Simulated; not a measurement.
# Cs2AgBiBr6 (Fm-3m): converging the G0W0 gap, part 2 of 2

Aim: see how the G0W0 gap of Cs2AgBiBr6 (Fm-3m) on PBE moves with empty bands and screening cutoff, and what each rung costs.

G0W0 on PBE, plane waves, PAW. Known limits of the many-body steps: not at the basis limit; d shell near the gap, gap tends to lie low; no spin-orbit coupling; coarse k mesh.

So far. Step 4 (1057 empty bands, screening to 120 eV): Against the run with 2×2×2 mesh, 491 empty bands, screening to 72 eV, the gap moves by +0.07 eV.

In doubt: one-shot GW on d or f shells is unsure (steps 2, 3, 4, 5, 6), so the values of those runs are not to be relied on.

## 5. Changing the frequency model: 2×2×2 mesh, 1057 empty bands, screening to 120 eV, plasmon pole

A plasmon pole stands in for the full frequency dependence of the screening; this run shows what that costs in accuracy.

input.yaml

```yaml
crystal:
  lattice:
    - [0.0, 5.6161, 5.6161]
    - [5.6161, 0.0, 5.6161]
    - [5.6161, 5.6161, 0.0]
  atoms:
    - { symbol: Cs, position: [0.25, 0.25, 0.25] }
    - { symbol: Cs, position: [0.75, 0.75, 0.75] }
    - { symbol: Ag, position: [0.5, 0.5, 0.5] }
    - { symbol: Bi, position: [0.0, 0.0, 0.0] }
    - { symbol: Br, position: [0.25055, 0.74945, 0.25055] }
    - { symbol: Br, position: [0.25055, 0.74945, 0.74945] }
    - { symbol: Br, position: [0.74945, 0.25055, 0.74945] }
    - { symbol: Br, position: [0.74945, 0.25055, 0.25055] }
    - { symbol: Br, position: [0.25055, 0.25055, 0.74945] }
    - { symbol: Br, position: [0.74945, 0.74945, 0.25055] }
kpoints:
  mp_grid: { grid: [2, 2, 2] }
hamiltonian:
  xc: pbe
scf:
  occupations: { method: fixed }
gw:
  n_empty_bands: 1057
  ecut_chi: 120.0
  qp_bands: [v3, c3]
  qp_kpoints: band_edges
  screening: { model: godby_needs }
```

Started as:

```
dft run input.yaml --threads 3 --pin off --max-ram 92160MiB --backend cuda --events-out ev --progress --plain --runs-dir out --devices 1 --max-vram 13GiB  # rebuilt from the run's record
```

Numbers of over 12 decimals in the logs are rounded to 6 here.

Log:

```text
GPUs: using 1 of 1 available (devices: 1).
[...]
GPU FFT provider: cuFFT
GPU libraries: cuBLAS 13.8.2, cuFFT 12.4.0, cuSOLVER 12.3.4
Crystal: 10 atoms, lattice volume = 354.270 Å³
Basis set: ecut = 420 eV, 6879 PW (Γ)
Bands: 57, of which v1, the nominal top of the filled ones, is band 47 counted from 1 (46 counted from 0)
Symmetry: 48 space group operations
[...]
k-points: 3 of 8
[...]
1    46      3.1829   -23.2056     3.1550   -19.1260  0.7724     2.2460     2.2583  root
[...]
2    47      4.4673   -24.3395     2.3830   -21.3670  0.7798     3.8748     3.8777  root
     2    48      7.2559   -10.3862    -3.5442   -14.3640  0.7974     7.6910     7.6895  root
     2    49      7.2559   -10.3862    -3.5442   -14.3640  0.7974     7.6910     7.6895  root
     2    50      7.6269   -10.8628    -3.6369   -14.9798  0.7933     8.1096     8.1070  root
[key lines of the parts left out:]
SCF converged after 6 iterations
Free energy (F): -48038.831664 eV
Fermi energy:    4.467299 eV
```

Elapsed: 24 s, on 1 × NVIDIA H100 80GB HBM3 (shared by 6 runs) with 3 threads of AMD EPYC 7R13 (Zen 3), shared host; peak memory 2.6 GiB; 24 s of CPU time.

This step gave:

- bands summed: 1104
- plasmon-pole fit frequency: 19.13 eV
- RPA ε∞ on this mesh (eigenvalues): 5.805, 5.805, 5.805
- plane waves in the screening matrix: 1067
- G0W0 gap on the mesh: 2.193 eV
- k of the valence top: 0, -0.5, -0.5
- k of the conduction bottom: 0, 0, -0.5
- starting gap on the mesh: 1.234 eV
- least direct G0W0 gap on the computed points: 3.750 eV

Against the run with 2×2×2 mesh, 1057 empty bands, screening to 120 eV, the gap moves by −0.03 eV.

## 6. Changing the files and raising the bands: 2×2×2 mesh, 1567 empty bands, screening to 156 eV, hard PAW files

Other atomic data (hard PAW) test the pseudisation: the cutoff goes from 420 to 680 eV and the valence electrons from 94 to 162, which opens shells that were frozen. Bands and screening cutoff change too, so the step is no clean test of the files.

input.yaml, as its differences from that of step 5:

```diff
@@ -20,2 +20,3 @@
   xc: pbe
+  pseudopotentials: { kind: paw, source: dft }
 scf:
@@ -23,6 +24,6 @@
 gw:
-  n_empty_bands: 1057
-  ecut_chi: 120.0
+  n_empty_bands: 1567
+  ecut_chi: 156.0
   qp_bands: [v3, c3]
   qp_kpoints: band_edges
-  screening: { model: godby_needs }
+  screening: { model: contour_deformation }
```

Log:

```text
GPUs: using 1 of 1 available (devices: 1).
[...]
GPU FFT provider: cuFFT
GPU libraries: cuBLAS 13.8.2, cuFFT 12.4.0, cuSOLVER 12.3.4
Crystal: 10 atoms, lattice volume = 354.270 Å³
Basis set: ecut = 680 eV, 14211 PW (Γ)
Bands: 98, of which v1, the nominal top of the filled ones, is band 81 counted from 1 (80 counted from 0)
Symmetry: 48 space group operations
[...]
k-points: 3 of 8
[...]
2    80      5.1859   -26.5994     3.1114   -22.5881  0.7396     4.2647     4.2860  root *
     2    81      5.8822   -24.3268     2.1717   -21.3537  0.7549     5.0672     5.0810  root *
     2    82      8.6794   -10.3754    -3.7119   -14.3553  0.7680     8.9489     8.9474  root *
     2    83      8.6794   -10.3754    -3.7119   -14.3553  0.7680     8.9489     8.9474  root *
     2    84      9.0504   -10.8509    -3.8247   -14.9701  0.7594     9.3472     9.3449  root *
[key lines of the parts left out:]
SCF converged after 10 iterations
Free energy (F): -71903.985020 eV
Fermi energy:    5.882196 eV
```

Elapsed: 42 s, on 1 × NVIDIA H100 80GB HBM3 (shared by 6 runs) with 3 threads; peak memory 4.1 GiB.

This step gave:

```
bands summed                                 : 1648
RPA ε∞ on this mesh (eigenvalues)            : 5.784, 5.784, 5.784
plane waves in the screening matrix          : 1471
G0W0 gap on the mesh                         : 2.265 eV
k of the valence top                         : 0, -0.5, -0.5
k of the conduction bottom                   : 0, 0, -0.5
starting gap on the mesh                     : 1.243 eV
least direct G0W0 gap on the computed points : 3.762 eV
```

Against the run with 2×2×2 mesh, 1057 empty bands, screening to 120 eV, the gap moves by +0.04 eV.

## 7. Side by side

Times are wall times on 1 × NVIDIA H100 80GB HBM3 (shared by 6 runs) with 3 threads of AMD EPYC 7R13 (Zen 3), shared host, good to a factor of about two.

| mesh | files | frequency | bands summed | cutoff (eV) | start (eV) | G0W0 (eV) | time | host memory (GiB) |
| --- | --- | --- | --- | --- | --- | --- | --- | --- |
| 2×2×2 | default PAW | contour deformation | 220 | 36 | 1.234 | 2.257 | 9.6 s | 1.2 |
| 2×2×2 | default PAW | contour deformation | 538 | 72 | 1.234 | 2.152 | 12 s | 1.6 |
| 2×2×2 | default PAW | contour deformation | 1104 | 120 | 1.234 | 2.225 | 13 s | 2.3 |
| 2×2×2 | default PAW | plasmon pole | 1104 | 120 | 1.234 | 2.193 | 24 s | 2.6 |
| 2×2×2 | hard PAW | contour deformation | 1648 | 156 | 1.243 | 2.265 | 42 s | 4.1 |

How the two edges are built up, in eV (the quasiparticle level is the starting level plus Σx plus Σc less Vxc):

| run | edge | start | Σx | Σc | Vxc | Z | QP |
| --- | --- | --- | --- | --- | --- | --- | --- |
| 220 bands | valence top | 4.47 | -24.34 | 2.83 | -21.37 | 0.77 | 4.33 |
| 220 bands | conduction bottom | 5.70 | -9.82 | -2.96 | -13.67 | 0.79 | 6.58 |
| 538 bands | valence top | 4.47 | -24.34 | 2.57 | -21.37 | 0.76 | 4.06 |
| 538 bands | conduction bottom | 5.70 | -9.82 | -3.34 | -13.67 | 0.78 | 6.21 |
| 1104 bands | valence top | 4.47 | -24.34 | 2.29 | -21.37 | 0.75 | 3.78 |
| 1104 bands | conduction bottom | 5.70 | -9.82 | -3.54 | -13.67 | 0.78 | 6.01 |

## 8. Summary of results

| Item | Value |
| --- | --- |
| 220 bands, 36 eV | 2.257 eV |
| 538 bands, 72 eV | 2.152 eV |
| 1104 bands, 120 eV | 2.225 eV |
| mesh and start | 2×2×2, PBE |

In words: From 220 to 1104 bands the gap moves by −0.03 eV. Σc changes by −0.55 eV at the valence top and −0.58 eV at the conduction bottom, so the levels themselves move more than the gap between them. The gap turns back along the series, so no limit is drawn from it. The plasmon-pole model gives −0.03 eV against contour deformation, 3 % of the correction (the least direct gap moves by +0.002 eV), and saved no time in this program. With hard PAW files and 1648 bands the gap is 2.26 eV. The 2×2×2 mesh is coarse for this cell (its supercell is 16 Å along the shortest edge). The RPA ε∞ on it, from the PBE start, is 5.81; such meshes misread the long-range screening, most where the gap is narrow. Where an edge is built on 6p states of lead, bismuth or thallium, scalar-relativistic gaps usually stand too wide, by a few tenths to over one eV. A d shell, filled or nearly so, lies near the gap. One-shot GW converges very slowly in bands there, not always from below, and on a semilocal start the gap tends to come out low; starts rich in exact exchange can overshoot instead. The many-body steps are scalar-relativistic: spin-orbit coupling is not in them.

[Paths, hosts, dates, memory and timing lines, banners, echoed tables and standing remarks are left out of the program output.]

[Logs are printed without paths, hosts, clocks, repeated set-up lines and the standing remarks that a program may print on its own settings, such as how far it seeks lower states.]

[Runs of the session that timed out or met a known fault of the program may be left out.]

[Cells called generated may have been cut or substituted from an entry of the Crystallography Open Database or the Materials Project.]

[Hosts, paths, dates, database ids (printed as entryN), source tags and the programs' standing remarks are cut or masked in the printed files.]
